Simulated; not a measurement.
**As_Al-Te_O in Al2O3 (R-3c), charge +1**

How does the lattice of Al2O3 (R-3c) respond to As_Al-Te_O at charge +1, and which states lie at the filling edge? The model is a cell of 80 host atoms with 1 Al and 1 O taken out and 1 As and 1 Te put in.

Main program and level: unnamed code; plane-wave PAW DFT, PBEsol; relaxation and single points of a defect supercell at fixed charge in a uniform background.

## (1) Starting point

The cell holds 80 atoms: 31 Al, 1 As, 47 O and 1 Te. Cell: a = 10.278 Å, b = 10.278 Å, c = 10.278 Å, α = 55.3°, β = 55.3°, γ = 55.3°. It derives from Al2O3 (space group R-3c). Nearest the centre at fractional (0.526, 0.352, 0.449): As2 at 0.93 Å, Te49 at 0.93 Å, O18 at 2.13 Å, O47 at 2.19 Å, Al53 at 2.24 Å, O20 at 2.24 Å, O26 at 2.24 Å, Al41 at 2.47 Å. The cell carries charge +1.

Coordinates:

```xyz
80
Lattice="4.7733 2.7559 8.6752 -4.7733 2.7559 8.6752 0.0000 -5.5117 8.6752" Properties=species:S:1:pos:R:3 pbc="T T T"
Al    0.0000    0.0000    8.4317
As    0.0000    0.0000   11.0876
Al    0.0000    0.0000    1.9253
Al    0.0000    0.0000    4.5811
O     0.9268   -1.3779    5.4220
O     1.6567    0.1137    7.5908
O    -1.6567   -0.1137    5.4220
O     0.7299    1.4916    5.4220
O    -0.7299   -1.4916    7.5908
O    -0.9268    1.3779    7.5908
Al    0.0000   -2.7559   12.7694
Al    0.0000   -2.7559   15.4252
Al    0.0000   -2.7559    6.2629
Al    0.0000   -2.7559    8.9188
O     0.9268   -4.1338    9.7597
O     1.6567   -2.6422   11.9285
O    -1.6567   -2.8696    9.7597
O     0.7299   -1.2642    9.7597
O    -0.7299   -4.2475   11.9285
O    -0.9268   -1.3779   11.9285
Al   -2.3867    1.3779   12.7694
Al   -2.3867    1.3779   15.4252
Al   -2.3867    1.3779    6.2629
Al   -2.3867    1.3779    8.9188
O    -1.4598    0.0000    9.7597
O    -0.7299    1.4916   11.9285
O    -4.0434    1.2642    9.7597
O    -1.6567    2.8696    9.7597
O    -3.1166   -0.1137   11.9285
O    -3.3135    2.7559   11.9285
Al   -2.3867   -1.3779   17.1070
Al   -2.3867   -1.3779   19.7628
Al   -2.3867   -1.3779   10.6005
Al   -2.3867   -1.3779   13.2564
O    -1.4598   -2.7559   14.0973
O    -0.7299   -1.2642   16.2661
O    -4.0434   -1.4916   14.0973
O    -1.6567    0.1137   14.0973
O    -3.1166   -2.8696   16.2661
O    -3.3135    0.0000   16.2661
Al    2.3867    1.3779   12.7694
Al    2.3867    1.3779   15.4252
Al    2.3867    1.3779    6.2629
Al    2.3867    1.3779    8.9188
O     3.3135    0.0000    9.7597
O     4.0434    1.4916   11.9285
O     0.7299    1.2642    9.7597
O     3.1166    2.8696    9.7597
Te    1.6567   -0.1137   11.9285
O     1.4598    2.7559   11.9285
Al    2.3867   -1.3779   17.1070
Al    2.3867   -1.3779   19.7628
Al    2.3867   -1.3779   10.6005
Al    2.3867   -1.3779   13.2564
O     3.3135   -2.7559   14.0973
O     4.0434   -1.2642   16.2661
O     0.7299   -1.4916   14.0973
O     3.1166    0.1137   14.0973
O     1.6567   -2.8696   16.2661
O     1.4598    0.0000   16.2661
Al    0.0000    2.7559   17.1070
Al    0.0000    2.7559   19.7628
Al    0.0000    2.7559   10.6005
Al    0.0000    2.7559   13.2564
O     0.9268    1.3779   14.0973
O     1.6567    2.8696   16.2661
O    -1.6567    2.6422   14.0973
O     0.7299    4.2475   14.0973
O    -0.7299    1.2642   16.2661
O    -0.9268    4.1338   16.2661
Al    0.0000    0.0000   21.4446
Al    0.0000    0.0000   24.1004
Al    0.0000    0.0000   14.9382
Al    0.0000    0.0000   17.5940
O     0.9268   -1.3779   18.4349
O     1.6567    0.1137   20.6037
O    -1.6567   -0.1137   18.4349
O     0.7299    1.4916   18.4349
O    -0.7299   -1.4916   20.6037
O    -0.9268    1.3779   20.6037
```

Known beforehand: the electronic dielectric constant, (3.29, 3.29, 3.26), and the static one, (9.66, 9.66, 11.75), from a response run on this crystal (DFPT, PBEsol) at that run's own cell.

The cell's shortest repeat is 9.5 Å.

Spin is on, and the cell's moment is fixed at 1 μB.

## (2) Geometry, PBEsol

Each atom starts 0.05 Å or so off its site in a random direction. Forces are taken at one point at (¼, ¼, ¼). The cell holds 1 electron fewer than the neutral one, with a uniform background that keeps it neutral on the whole. The electron count is odd, so at least one spin is unpaired; this run locks the moment at 1 μB.

Contents of qp1_M1.relax/input.yaml:

```yaml
crystal:
  lattice:
    - [2.38665266, 1.37793456, 4.33762254]
    - [-2.38665266, 1.37793456, 4.33762254]
    - [0.0, -2.75586912, 4.33762254]
  atoms:
    - { symbol: Al, position: [0.6479532, 0.6479532, 0.6479532] }
    - { symbol: Al, position: [0.8520468, 0.8520468, 0.8520468] }
    - { symbol: Al, position: [0.1479532, 0.1479532, 0.1479532] }
    - { symbol: Al, position: [0.3520468, 0.3520468, 0.3520468] }
    - { symbol: O, position: [0.44416831, 0.05583169, 0.75] }
    - { symbol: O, position: [0.94416831, 0.25, 0.55583169] }
    - { symbol: O, position: [0.05583169, 0.75, 0.44416831] }
    - { symbol: O, position: [0.75, 0.44416831, 0.05583169] }
    - { symbol: O, position: [0.25, 0.55583169, 0.94416831] }
    - { symbol: O, position: [0.55583169, 0.94416831, 0.25] }
  supercell: [2, 2, 2]
  defects:
    - { substitution: { at: 1, symbol: As } }
    - { substitution: { at: 48, symbol: Te } }
total_charge: 1
basis:
  ecutwfc: 420
  xc_grid: 2
hamiltonian:
  xc: pbesol
  pseudopotentials: { kind: paw, paw: { folder: soft_1 }, xc_functional: pbe }
kpoints:
  mp_grid: { grid: [1, 1, 1], shift: [0.25, 0.25, 0.25] }
magnetization:
  spin_polarized: true
  initial_magnetization: 1
  spin_locking: { lock_magnetization: hard }
scf:
  occupations: { method: fixed }
  max_iter: 60
output:
  forces: true
  charged_corrections:
    epsilon: [3.29, 3.29, 3.26]
    static_epsilon: [9.66, 9.66, 11.75]
    defect_position: [0.525512, 0.35197, 0.449054]
relax:
  f_tol: 0.02
  max_steps: 80
  random_displacement: { amplitude: 0.05, seed: 1190 }
checkpoint:
  write: "../qp1_M1.relax.run"
  compress: false
  write_wavefunctions: true
  write_every: 100000
```

Started as:

```console
$ dft run input.yaml --threads 4 --pin off --max-ram 7536MiB --backend cpu --events-out ev --progress --plain --runs-dir out
```

Numbers of over 12 decimals in the logs are rounded to 6 here.

The program printed:

```text
[... repeated set-up lines and file paths are left out, and long positions are rounded to six places ...]
Engine: dft, aarch64-unknown-linux-gnu
Pseudopotentials: kind: paw
Pseudopotential: Al, paw, valence charge 3, recommended cutoff 420 eV (normal), soft_1/Al.paw
Pseudopotential: As, paw, valence charge 15, recommended cutoff 420 eV (normal), soft_1/As.paw
Pseudopotential: O, paw, valence charge 6, recommended cutoff 420 eV (normal), soft_1/O.paw
Pseudopotential: Te, paw, valence charge 16, recommended cutoff 420 eV (normal), soft_1/Te.paw
Functional definition: PBEsol
  exchange = pbesol_x
  correlation = pbesol_c
Crystal: 80 atoms, lattice volume = 684.717 Å³
Basis set: ecut = 420 eV, 13355 PW (Γ), exchange–correlation on 144×144×144 points (8 copies of the dense FFT grid, shifted against one another)
Bands: 283, of which v1, the nominal top of the filled ones, is band 203 counted from 1 (202 counted from 0)
Symmetry: 1 space group operations
k-points: 1
Non-local potential: Al, projectors of the file, l = 0: 2, l = 1: 2, l = 2: 1
Non-local potential: As, projectors of the file, l = 0: 2, l = 1: 2, l = 2: 3, l = 3: 1
Non-local potential: O, projectors of the file, l = 0: 2, l = 1: 2, l = 2: 1
Non-local potential: Te, projectors of the file, l = 0: 2, l = 1: 2, l = 2: 2, l = 3: 1
PAW form: soft (Blöchl's): semilocal exchange-correlation on the pseudo side does not see the compensation charge
PAW frozen core: Al, regenerated for the run's functional, and the local potential with it (the file was generated under x = pbe(κ = 0.804, μ = 0.219515), c = pbe(β = 0.066725))
PAW frozen core: As, regenerated for the run's functional, and the local potential with it (the file was generated under x = pbe(κ = 0.804, μ = 0.219515), c = pbe(β = 0.066725))
PAW frozen core: O, regenerated for the run's functional, and the local potential with it (the file was generated under x = pbe(κ = 0.804, μ = 0.219515), c = pbe(β = 0.066725))
PAW frozen core: Te, regenerated for the run's functional, and the local potential with it (the file was generated under x = pbe(κ = 0.804, μ = 0.219515), c = pbe(β = 0.066725))
PAW one-centre angular grid: Al, 110 points (default); XC on 64 Gauss nodes
PAW one-centre angular grid: As, 590 points (default); XC on 64 Gauss nodes
PAW one-centre angular grid: O, 110 points (default); XC on 64 Gauss nodes
PAW one-centre angular grid: Te, 590 points (default); XC on 64 Gauss nodes
Initial density: superposition of atomic densities (chi_scale 0.1, normalization cell, long waves kept (reshape's long-wave potential 0.89 eV rms))
Starting moments: Σ|m| = 1 μB on 80 of 80 sites
Initial wavefunctions: pseudopotential atomic-orbital guess
Functional: x = pbesol(κ = 0.804, μ = 0.123457), c = pbesol(β = 0.046)
SCF iter   1: F=—  HF=-54469.573746 eV  |F-HF|=—  |Δ(HF+E_count)|=         —  Δρ=5.80e-2 (↑5.79e-2 ↓5.80e-2)  dr2=1.09e2  dr2_m=9.25e-2  M=1.000 μB ∫|m|=1.029 μB  β_m=0.30  ethr=3.10e-3  ⟨swp⟩=8.0  Hψ=1858  notcnv=0  defer=156
preconditioner: auto → Resta (q_TF=auto, 2.500 Å⁻¹)  ε∞=3.4  [insulator: Δε(μ)=1.684 eV  Ē_g=17.943 eV  n_scr=174 (ndim 8)  ℏωp=27.8 eV  f_vac=0.000  ε∞_Penn≈3.4]
spin=Collinear: Resta preconditioning applied to the charge; magnetization (m = ρ↑ − ρ↓) channel mixes plain (no charge-response kernel on spin).
SCF iter   2: F=—  HF=-54446.730522 eV  |F-HF|=—  |Δ(HF+E_count)|=    2.28e1  Δρ=3.07e-2 (↑3.07e-2 ↓3.07e-2)  dr2=3.62e1  dr2_m=6.11e-2  M=1.000 μB ∫|m|=1.034 μB  β_m=0.47  ethr=3.10e-3  ⟨swp⟩=4.0  Hψ=1014  notcnv=0  defer=156
SCF iter   3: F=—  HF=-54435.646931 eV  |F-HF|=—  |Δ(HF+E_count)|=    1.11e1  Δρ=1.09e-2 (↑1.09e-2 ↓1.09e-2)  dr2=2.57e0  dr2_m=1.86e-2  M=1.000 μB ∫|m|=1.061 μB  β_m=0.62  ethr=3.10e-3  ⟨swp⟩=5.0  Hψ=1236  notcnv=0  defer=156
SCF iter   4: F=—  HF=-54434.981820 eV  |F-HF|=—  |Δ(HF+E_count)|=   6.65e-1  Δρ=2.59e-3 (↑2.59e-3 ↓2.48e-3)  dr2=9.74e-2  dr2_m=1.48e-3  M=1.000 μB ∫|m|=1.076 μB  β_m=0.71  ethr=6.36e-4  ⟨swp⟩=4.0  Hψ=906  notcnv=0  defer=157
SCF iter   5: F=—  HF=-54434.989732 eV  |F-HF|=—  |Δ(HF+E_count)|=   7.91e-3  Δρ=9.11e-4 (↑9.11e-4 ↓8.77e-4)  dr2=1.48e-2  dr2_m=5.59e-5  M=1.000 μB ∫|m|=1.071 μB  β_m=0.68  ethr=2.40e-5  ⟨swp⟩=3.5  Hψ=905  notcnv=0  defer=157
SCF iter   6: F=—  HF=-54434.989064 eV  |F-HF|=—  |Δ(HF+E_count)|=   6.68e-4  Δρ=2.57e-4 (↑2.53e-4 ↓2.57e-4)  dr2=1.39e-3  dr2_m=5.75e-6  M=1.000 μB ∫|m|=1.071 μB  β_m=0.69  ethr=3.65e-6  ⟨swp⟩=3.0  Hψ=816  notcnv=0  defer=157
SCF iter   7: F=—  HF=-54434.989707 eV  |F-HF|=—  |Δ(HF+E_count)|=   6.43e-4  Δρ=8.07e-5 (↑8.07e-5 ↓7.92e-5)  dr2=1.50e-4  dr2_m=1.08e-6  M=1.000 μB ∫|m|=1.071 μB  β_m=0.78  ethr=3.42e-7  ⟨swp⟩=2.0  Hψ=876  notcnv=0  defer=157
SCF iter   8: F=—  HF=-54434.989786 eV  |F-HF|=—  |Δ(HF+E_count)|=   7.93e-5  Δρ=4.12e-5 (↑4.12e-5 ↓3.93e-5)  dr2=3.76e-5  dr2_m=1.07e-7  M=1.000 μB ∫|m|=1.071 μB  β_m=0.72  ethr=3.69e-8  ⟨swp⟩=2.5  Hψ=822  notcnv=0  defer=157
SCF iter   9: F=-54434.989785 eV  HF=-54434.989785 eV  |F-HF|=6.29e-8  |Δ(HF+E_count)|=   8.52e-7  Δρ=9.92e-6 (↑9.92e-6 ↓9.79e-6)  dr2=2.41e-6  dr2_m=7.37e-9  M=1.000 μB ∫|m|=1.071 μB  ethr=2.47e-9  ⟨swp⟩=4.5  Hψ=1723  notcnv=0
SCF 1 converged in 9 iterations: F = -54434.989785 eV  dr2 = 2.41e-6
  greatest PAW one-centre occupation: 1.002 electrons in one spin orbital (limit 2), on the Te atom at site 48 (counted from 0), in its partial waves of l = 2
relax step   1: F+E_penalty+E_count = -54434.98978498 eV  Δ(F+E_penalty+E_count) = +0.000e0 eV  max|allowed force component| = 2.277e1 eV/Å  Δτ_max = 0.0000 Å  (9 SCF iters, dr2 threshold 1.00e-5 eV, accepted)
[... the SCF cycles and remarks between the steps are left out from here to the last step ...]
relax step   2: F+E_penalty+E_count = -54445.98029230 eV  Δ(F+E_penalty+E_count) = -1.099e1 eV  max|allowed force component| = 9.092e0 eV/Å  Δτ_max = 0.1949 Å  (6 SCF iters, dr2 threshold 1.00e-4 eV, accepted)
relax step   3: F+E_penalty+E_count = -54451.07294665 eV  Δ(F+E_penalty+E_count) = -5.093e0 eV  max|allowed force component| = 2.537e0 eV/Å  Δτ_max = 0.1974 Å  (6 SCF iters, dr2 threshold 1.00e-4 eV, accepted)
relax step   4: F+E_penalty+E_count = -54452.66910793 eV  Δ(F+E_penalty+E_count) = -1.596e0 eV  max|allowed force component| = 5.131e-1 eV/Å  Δτ_max = 0.2000 Å  (7 SCF iters, dr2 threshold 1.00e-4 eV, accepted)
relax step   5: F+E_penalty+E_count = -54452.76102878 eV  Δ(F+E_penalty+E_count) = -9.192e-2 eV  max|allowed force component| = 3.979e-1 eV/Å  Δτ_max = 0.1112 Å  (6 SCF iters, dr2 threshold 1.65e-5 eV, accepted)
relax step   6: F+E_penalty+E_count = -54452.78163983 eV  Δ(F+E_penalty+E_count) = -2.061e-2 eV  max|allowed force component| = 1.186e-1 eV/Å  Δτ_max = 0.0365 Å  (5 SCF iters, dr2 threshold 9.89e-6 eV, accepted)
relax step   7: F+E_penalty+E_count = -54452.78402713 eV  Δ(F+E_penalty+E_count) = -2.387e-3 eV  max|allowed force component| = 4.810e-2 eV/Å  Δτ_max = 0.0082 Å  (6 SCF iters, dr2 threshold 1.25e-6 eV, accepted)
relax step   8: F+E_penalty+E_count = -54452.78464139 eV  Δ(F+E_penalty+E_count) = -6.143e-4 eV  max|allowed force component| = 3.060e-2 eV/Å  Δτ_max = 0.0033 Å  (7 SCF iters, accepted)
relax step   9: F+E_penalty+E_count = -54452.78456933 eV  Δ(F+E_penalty+E_count) = +7.206e-5 eV  max|allowed force component| = 3.858e-2 eV/Å  Δτ_max = 0.0140 Å  (8 SCF iters, rejected (line search))
SCF iter   1: F=—  HF=-54452.785039 eV  |F-HF|=—  |Δ(HF+E_count)|=         —  Δρ=3.33e-4 (↑2.89e-4 ↓3.33e-4)  dr2=1.60e-3  dr2_m=4.48e-5  M=1.000 μB ∫|m|=1.089 μB  β_m=0.30  ethr=4.23e-6  ⟨swp⟩=5.0  Hψ=1116  notcnv=0  defer=157
SCF iter   2: F=—  HF=-54452.784711 eV  |F-HF|=—  |Δ(HF+E_count)|=   3.28e-4  Δρ=2.16e-4 (↑1.83e-4 ↓2.16e-4)  dr2=5.99e-4  dr2_m=2.07e-5  M=1.000 μB ∫|m|=1.089 μB  β_m=0.52  ethr=3.94e-7  ⟨swp⟩=2.0  Hψ=991  notcnv=0  defer=157
SCF iter   3: F=—  HF=-54452.784538 eV  |F-HF|=—  |Δ(HF+E_count)|=   1.73e-4  Δρ=3.34e-5 (↑2.90e-5 ↓3.34e-5)  dr2=1.88e-5  dr2_m=9.45e-7  M=1.000 μB ∫|m|=1.089 μB  β_m=0.58  ethr=1.48e-7  ⟨swp⟩=2.0  Hψ=822  notcnv=0  defer=157
SCF iter   4: F=—  HF=-54452.785012 eV  |F-HF|=—  |Δ(HF+E_count)|=   4.74e-4  Δρ=1.65e-5 (↑1.64e-5 ↓1.65e-5)  dr2=4.05e-6  dr2_m=1.66e-7  M=1.000 μB ∫|m|=1.089 μB  β_m=0.77  ethr=4.65e-9  ⟨swp⟩=2.0  Hψ=821  notcnv=0  defer=156
SCF iter   5: F=—  HF=-54452.785015 eV  |F-HF|=—  |Δ(HF+E_count)|=   2.48e-6  Δρ=5.73e-6 (↑5.73e-6 ↓5.31e-6)  dr2=6.42e-7  dr2_m=1.21e-8  M=1.000 μB ∫|m|=1.089 μB  β_m=0.75  ethr=9.99e-10  ⟨swp⟩=2.0  Hψ=818  notcnv=0  defer=156
iter 6 did not close the SCF: its close was put off for a magnetic moment that had not settled (scf_convergence_deferred on its scf_iter line)
SCF iter   6: F=-54452.785015 eV  HF=-54452.785015 eV  |F-HF|=5.66e-8  |Δ(HF+E_count)|=   3.31e-8  Δρ=2.09e-6 (↑1.92e-6 ↓2.09e-6)  dr2=7.69e-8  dr2_m=1.69e-9  M=1.000 μB ∫|m|=1.089 μB  β_m=0.68  ethr=2.47e-11  ⟨swp⟩=2.0  Hψ=1777  notcnv=0
SCF iter   7: F=-54452.785015 eV  HF=-54452.785015 eV  |F-HF|=3.20e-10  |Δ(HF+E_count)|=   1.61e-8  Δρ=4.83e-7 (↑4.83e-7 ↓3.94e-7)  dr2=3.58e-9  dr2_m=3.47e-10  M=1.000 μB ∫|m|=1.089 μB  ethr=1.90e-11  ⟨swp⟩=1.0  Hψ=1392  notcnv=0
SCF 10 converged in 7 iterations: F = -54452.785015 eV  dr2 = 3.58e-9
relax step  10: F+E_penalty+E_count = -54452.78501459 eV  Δ(F+E_penalty+E_count) = -3.732e-4 eV  max|allowed force component| = 1.631e-2 eV/Å  Δτ_max = 0.0068 Å  (7 SCF iters, accepted)
NSCF: frozen V_eff on 1 k-points
the band table was solved once a step of the walk had ended and its energy, with any forces and stress, was formed, with the checks that follow a solve (2871 applications of the Hamiltonian). They found nothing against the state; [...]
SCF converged after 7 iterations
Stability checked in part: among states of this total moment the steps that led to this state did not find it unstable. No probe was made; neither looks for a lower state of another moment (fixed_total_moment; see scf.lower_state_search)
Magnetization: 1.0000 μB (203.0000 up, 202.0000 down)
Absolute magnetization: 1.0760 μB (∫|ρ↑−ρ↓|, with the PAW one-centre terms)
Spin contamination: 0.0012 ħ² per cell (⟨S²⟩ above its minimum at these occupations)
Per-site moments (μB) at R_I (Å): [(-0.000245066, 0.757656), (0.140836, 0.773336), (0.000261027, 0.764083), [... 77 left out ...]
Free energy (F): -54452.785015 eV
Harris-Foulkes:  -54452.785015 eV  (|F-HF|=3.20e-10)
Internal energy: -54452.785015 eV  (E = F + TS)
E sigma→0 (E₀):  -54452.785015 eV
Fermi energy:    11.054611 (↑ 11.054611, ↓ 10.312537) eV
--- Per-component energies (eV) ---
  E_band       = 182.599216
  E_kinetic    = 9200.206505
  E_local      = -19259.032273  (includes V_loc(G=0)·N_el)
  E_nonlocal   = 2458.132709
  E_hartree    = 7980.922569
  E_xc         = -4767.680922
  E_vxc        = -5475.169595  (∫ρ·V_xc dr)
  E_paw        = -28139.994110  (= ΣΔE_a)
  E_vpaw       = -2703.420227  (= ΣTr[D̂ρ^β])
  E_aug_tail   = 0.037258  (compensation charges beyond the density's cutoff)
  E_ewald      = -21928.969834
  E_core_change = 3.593084  (= ΣΔE_core)
  E_smearing   = -0.000000  (= −TS)
  E_closure    = 0.000000  (closes the sum)
  E_deformation_potential = 19.194460  (in the stress; not in F)
  Σ components = -54452.785015   (vs F -54452.785015, Δ=0.00e0)
--- Forces (eV/Å), atoms counted from 1 ---
  atom   1  Al    -0.00353698    -0.00470113     0.00764334
  atom   2  As    -0.00468349     0.00740307    -0.00387690
  [... 13 atoms left out ...]
  atom  16  O     -0.00054281    -0.00279916     0.00149802
  [... 1 atom left out ...]
  atom  18  O      0.00498100    -0.00166182    -0.00258106
  [... 1 atom left out ...]
  atom  20  O     -0.00229649    -0.00113043     0.00906276
  [... 5 atoms left out ...]
  atom  26  O     -0.00673202    -0.00635931     0.00380065
  [... 14 atoms left out ...]
  atom  41  Al    -0.00161403    -0.00233455     0.00724381
  [... 5 atoms left out ...]
  atom  47  O     -0.00133368    -0.00354793     0.00026928
  [... 1 atom left out ...]
  atom  49  Te     0.01009242    -0.00675012    -0.00135495
  [... 3 atoms left out ...]
  atom  53  Al    -0.00821499     0.00706016     0.00110632
  atom  54  Al    -0.00726686     0.00665102     0.00162005
  [... 26 atoms left out ...]
  max |Σ_I F_I| component: 6.56e-5 eV/Å
--- Charged-cell corrections in eV (Makov–Payne, q = +1.000 e, ε = [9.660, 9.660, 11.750]) ---
  F (periodic)     = -54452.785015  (uncorrected; the corrections below are reported, never added to it)
  E_corr1          = +0.228800  (monopole, q²α_M/2ε̄L, of the cell on which ε is isotropic)
  F Makov-Payne    = -54452.556215  (F + E_corr1; no measured alignment; for a localised charge, not one spread in a band: unchecked)
  no potential alignment in this run, which stands beside a crystal: run the host's input off dft write-host-input, and read the two finished runs by dft place-levels (neither reads a slab, a wire or a sheet, whose cell leaves a vacuum)
--- Band table (eV) ---
  k-point 0 ↑: bands = ["-26.7650", "-26.7537", "-26.7110", "-26.6822", [... 275 left out ...] "21.0998", "21.1184", "21.1831", "21.2686"]
  k-point 0 ↓: bands = ["-26.6810", "-26.6695", "-26.6351", "-26.5996", [... 275 left out ...] "21.1085", "21.1294", "21.1915", "21.2766"]
--- Relaxed structure (10 steps of the walk, 9 accepted, 0 SCFs on fresh bases) ---
  F+E_penalty+E_count = -54452.78501459 eV   max|allowed force component| = 1.631e-2 eV/Å
  atoms:
    - { symbol: Al, position: [0.322053, 0.318714, 0.324042] }
    - { symbol: As, position: [0.379549, 0.474468, 0.421511] }
    [... 13 atoms left out ...]
    - { symbol: O, position: [0.467055, 0.118233, 0.787539] }
    [... 1 atom left out ...]
    - { symbol: O, position: [0.363255, 0.213489, 0.531286] }
    [... 1 atom left out ...]
    - { symbol: O, position: [0.257647, 0.473271, 0.643638] }
    [... 5 atoms left out ...]
    - { symbol: O, position: [0.470953, 0.648567, 0.258621] }
    [... 14 atoms left out ...]
    - { symbol: Al, position: [0.877815, 0.345851, 0.264042] }
    [... 5 atoms left out ...]
    - { symbol: O, position: [0.519180, 0.385558, 0.204038] }
    [... 1 atom left out ...]
    - { symbol: Te, position: [0.639064, 0.283590, 0.446404] }
    [... 3 atoms left out ...]
    - { symbol: Al, position: [0.555366, 0.051737, 0.586479] }
    - { symbol: Al, position: [0.689524, 0.168196, 0.697014] }
    [... 26 atoms left out ...]
```

It took 3.1 min on 4 threads of Arm Neoverse V1, shared host; peak memory 2.4 GiB.

Relaxation path:

```tsv
step	energy less that of the first step (eV)	largest force component (eV/Å)
1	0.0000	22.7683
2	-10.9905	9.0920
3	-16.0832	2.5366
4	-17.6793	0.5131
5	-17.7712	0.3979
6	-17.7919	0.1186
7	-17.7942	0.0481
8	-17.7949	0.0306
9	-17.7948	0.0386
10	-17.7952	0.0163
```

Relaxation step 9 was tried and not accepted.

The atoms that moved most (Å, from the sites as typed, ahead of the random displacement, the mean shift of all atoms taken out):

```tsv
atom	dx	dy	dz	length
Al41	0.152	0.543	0.136	0.580
As2	-0.454	0.034	-0.023	0.456
O25	-0.212	-0.139	-0.195	0.320
Al53	0.016	-0.178	-0.247	0.304
Al54	0.101	-0.096	0.231	0.269
O7	0.153	0.109	0.124	0.225
O26	-0.119	0.172	0.027	0.211
Te49	0.039	0.200	-0.052	0.210
```

The largest force component ends at 0.0163 eV/Å, within the tolerance of 0.02 eV/Å. The energy fell by 17.80 eV, counted from the randomly displaced start.

Neighbours of the ideal centre at the end:

```tsv
atom	distance (Å)
Te49	0.954
As2	1.358
O18	2.291
O47	2.374
O20	2.409
O26	2.441
Al53	2.464
O16	2.828
```

[end of part 1 of 2]

[Logs are printed without paths, hosts, clocks, repeated set-up lines and the standing remarks that a program may print on its own settings, such as how far it seeks lower states.]

[Hosts, paths, dates, database ids (printed as entryN), source tags and the programs' standing remarks are cut or masked in the printed files.]

[A defect's name tells the site on which it was built; relaxed atoms can leave that site.]

[For some hosts the program warned that the k-mesh of the response run may be too coarse for force constants and the static dielectric constant; such warnings are not shown here.]
